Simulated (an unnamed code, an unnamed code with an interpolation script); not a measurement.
# KSnSb (P6_3mc): quasiparticle bands by Wannier interpolation, part 2 of 2

Aim: the G0W0 bands of KSnSb (P6_3mc) along the symmetry lines, with the gap off the mesh.

unnamed code; LDA, Wannier functions and G0W0, plane waves, PAW. Known limits of the many-body steps: not at the basis limit; no spin-orbit coupling; coarse k mesh.

So far. Step 3 (Wannier functions (Sb:5p Sn:5p) on 12×12×4): Near the gap the model misses directly solved bands by 1.5 meV r.m.s. and by 12 meV at most in the window tested. This tests the starting bands, not the corrections carried with them. Step 4 (G0W0 at every point of the mesh: 6×6×2 mesh, 724 empty …): The gap on the mesh goes from 0.36 eV to 0.54 eV, a correction of +0.19 eV.

### 5. Interpolating the corrections (continued)

Second differences of levels solved directly at the displaced points, plus the interpolated correction, at the quasiparticle band edges; no spin-orbit coupling; left empty where the band is flat or the interpolated correction rules the curvature. Effective masses, by row:

```tsv
carrier	point	Cartesian direction	band	LDA mass (m_e)	G0W0 mass (m_e)
hole	0.018 0.036 -0.000	001	38	0.087	0.077
hole	0.018 0.036 -0.000	111	38	0.18	0.138
electron	Γ	100	39	0.093	0.106
electron	Γ	010	39	0.093	0.106
electron	Γ	001	39	0.075	0.071
electron	Γ	110	39	0.093	0.106
electron	Γ	111	39	0.086	0.091
```

Corrections by starting level (eV, on the run's own energy scale, so only their differences matter):

```tsv
start	correction
-3.52	−0.28
-3.01	−0.27
-2.84	−0.28
-2.11	−0.29
-1.87	−0.27
-1.60	−0.27
-1.28	−0.29
-0.98	−0.24
-0.54	−0.23
-0.11	−0.26
0.36	+0.11
0.97	+0.19
1.27	+0.23
1.51	+0.20
2.18	+0.24
2.38	+0.26
2.73	+0.25
```

### 6. LDA+SOC bands, for comparison

Spin-orbit coupling can split or shift the edges; a non-collinear run measures by how much.

This step: DFT, LDA with spin-orbit coupling, plane waves, PAW; PAW set soft_1.

input.yaml reads:

```yaml
crystal:
  lattice:
    - [4.35, 0.0, 0.0]
    - [-2.175, 3.7672105065, 0.0]
    - [0.0, 0.0, 13.141]
  atoms:
    - { symbol: K, position: [0.3333333333, 0.6666666667, 0.7018] }
    - { symbol: K, position: [0.6666666667, 0.3333333333, 0.2018] }
    - { symbol: Sn, position: [0.0, 0.0, 0.0] }
    - { symbol: Sn, position: [0.0, 0.0, 0.5] }
    - { symbol: Sb, position: [0.3333333333, 0.6666666667, 0.3923] }
    - { symbol: Sb, position: [0.6666666667, 0.3333333333, 0.8923] }
kpoints:
  mp_grid: { grid: [6, 6, 2] }
  band_path:
    path:
      - [[0.0, 0.0, 0.0], [0.5, 0.0, 0.0], [0.33333333, 0.33333333, 0.0], [0.0, 0.0, 0.0], [0.0, 0.0, 0.5], [0.5, 0.0, 0.5], [0.33333333, 0.33333333, 0.5], [0.0, 0.0, 0.5]]
      - [[0.5, 0.0, 0.5], [0.5, 0.0, 0.0]]
      - [[0.33333333, 0.33333333, 0.5], [0.33333333, 0.33333333, 0.0]]
    npoints: 10
hamiltonian:
  xc: lda
  pseudopotentials: { kind: paw_fr, paw: { folder: soft_1 }, xc_functional: pbe }
scf:
  occupations: { method: fermi_dirac, width: 0.02 }
  n_extra_bands: 12
magnetization:
  noncollinear: true
  spin_orbit: true
output:
  eigenvalues: true
  forces: true
  stress: true
```

Launch:

```bash
$ dft run input.yaml --threads 2 --pin off --max-ram 92160MiB --backend cuda --events-out ev --progress --plain --runs-dir out --devices 1 --max-vram 13GiB
```

It took 16 s on 1 × NVIDIA H100 80GB HBM3 (shared by 6 runs) with 2 threads of AMD EPYC 7R13 (Zen 3), shared host; peak memory 2.2 GiB.

This step gave:

```yaml
pressure: -1.027 GPa
filled_bands: 76
gap: 0.1677 eV
valence_top_at: k = (0.050, 0.000, 0.000)
conduction_bottom_at: Γ
least_direct_gap: 0.3147 eV
```

The gap stands −0.10 eV against LDA.

### 7. HSE06 bands, for comparison

This step: DFT, HSE06, plane waves, PAW; PAW set soft_1.

input.yaml: that of step 6 with these lines changed.

```diff
@@ -21,13 +21,12 @@
 hamiltonian:
-  xc: lda
-  pseudopotentials: { kind: paw_fr, paw: { folder: soft_1 }, xc_functional: pbe }
+  xc: hse06
+  pseudopotentials: { kind: paw, paw: { folder: soft_1 } }
 scf:
-  occupations: { method: fermi_dirac, width: 0.02 }
-  n_extra_bands: 12
-magnetization:
-  noncollinear: true
-  spin_orbit: true
+  occupations: { method: fixed }
+  n_extra_bands: 6
 output:
   eigenvalues: true
-  forces: true
-  stress: true
+  write_density: true
+  write_potential: true
+  elf: true
+  volumetric_format: npy
```

It took 5.5 min on 1 × NVIDIA H100 80GB HBM3 (shared by 6 runs) with 2 threads; peak memory 1.7 GiB.

Numbers from this step:

```yaml
filled_bands: 38
gap: 0.8420 eV
valence_top_at: k = (0.050, 0.000, 0.000)
conduction_bottom_at: k = (0.350, 0.000, 0.000)
least_direct_gap: 0.8866 eV
```

The gap stands +0.57 eV against LDA, and the conduction bottom moves to (0.350, 0.000, 0.000).

The electronic bands at the labelled points (eV, zero at the top of the highest nominally filled band):

```tsv
point	band 35	band 36	band 37	band 38	band 39	band 40	band 41	band 42
Γ	-0.69	-0.62	-0.62	0.00	0.88	1.53	2.87	2.87
halfway	-1.56	-1.52	-1.28	-0.58	1.12	1.75	2.87	3.42
M	-2.16	-2.11	-1.74	-1.71	1.19	1.48	1.92	2.61
halfway	-2.68	-2.59	-1.76	-1.70	1.86	1.88	2.59	2.79
K	-2.45	-2.45	-1.97	-1.84	1.60	1.60	2.74	3.34
halfway	-2.33	-2.31	-1.19	-0.67	1.81	2.42	2.79	3.03
Γ	-0.69	-0.62	-0.62	0.00	0.88	1.53	2.87	2.87
halfway	-0.68	-0.63	-0.63	-0.42	1.14	1.50	2.90	2.90
A	-0.65	-0.65	-0.65	-0.65	1.38	1.38	2.99	2.99
halfway	-1.54	-1.54	-0.89	-0.89	1.36	1.36	3.03	3.03
L	-2.14	-2.14	-1.74	-1.74	1.38	1.38	2.26	2.26
halfway	-2.63	-2.63	-1.74	-1.74	1.89	1.89	2.77	2.77
H	-2.44	-2.44	-1.91	-1.91	1.52	1.52	3.18	3.18
halfway	-2.32	-2.32	-0.89	-0.89	2.00	2.00	2.92	2.92
A	-0.65	-0.65	-0.65	-0.65	1.38	1.38	2.99	2.99
jump to L	-2.14	-2.14	-1.74	-1.74	1.38	1.38	2.26	2.26
halfway	-2.15	-2.12	-1.74	-1.72	1.25	1.46	2.02	2.50
M	-2.16	-2.11	-1.74	-1.71	1.19	1.48	1.92	2.61
jump to H	-2.44	-2.44	-1.91	-1.91	1.52	1.52	3.18	3.18
halfway	-2.44	-2.44	-1.96	-1.86	1.56	1.56	2.86	3.49
K	-2.45	-2.45	-1.97	-1.84	1.60	1.60	2.74	3.34
```

### 8. Results

| Property | Result |
| --- | --- |
| LDA gap | 0.27 eV |
| G0W0 gap over the zone | 0.46 eV, indirect |
| least direct G0W0 gap, in the model | 0.54 eV |
| with the spin-orbit change | 0.36 eV |
| GW settings | 6×6×2 mesh, 724 empty bands, screening to 130 eV, PAW set soft_1 files |
| known limits | not at the basis limit; no spin-orbit coupling; coarse k mesh |

The Wannier model follows the LDA bands to 1 meV r.m.s. near the gap. The G0W0 gap over the zone is 0.46 eV, indirect, from k = (0.018, 0.036, 0.000) to Γ; on the mesh alone it is 0.54 eV, and a rigid shift of the LDA bands would give 0.46 eV. The valence width in the model goes from 3.61 eV to 3.80 eV. At the band edge the lightest electron mass is 0.075 m_e at the start and 0.071 m_e in G0W0; the G0W0 masses rest on corrections from the 6×6×2 mesh alone and are rough. LDA+SOC gives a gap of 0.17 eV on the same path, a spin-orbit change of −0.10 eV that would bring the G0W0 gap to 0.36 eV. HSE06 gives a gap of 0.84 eV on the same path. Bands and cutoff are finite, so the gap is not at the basis limit. The miss can reach some tenths of an eV and take either sign; the mesh is an error of its own. Above the frozen window of the model the interpolated levels need not meet the computed ones, even at points of the mesh. The 6×6×2 mesh is coarse for this cell (its supercell is 26 Å along the shortest edge). The RPA ε∞ on it, from the LDA start, is 18.10 and 27.50; such meshes misread the long-range screening, most where the gap is narrow.

[Paths, hosts, dates, memory and timing lines, banners, echoed tables and standing remarks are left out of the program output.]

[Logs are printed without paths, hosts, clocks, repeated set-up lines and the standing remarks that a program may print on its own settings, such as how far it seeks lower states.]

[Runs of the session that timed out or met a known fault of the program may be left out.]

[Hosts, paths, dates, database ids (printed as entryN), source tags and the programs' standing remarks are cut or masked in the printed files.]
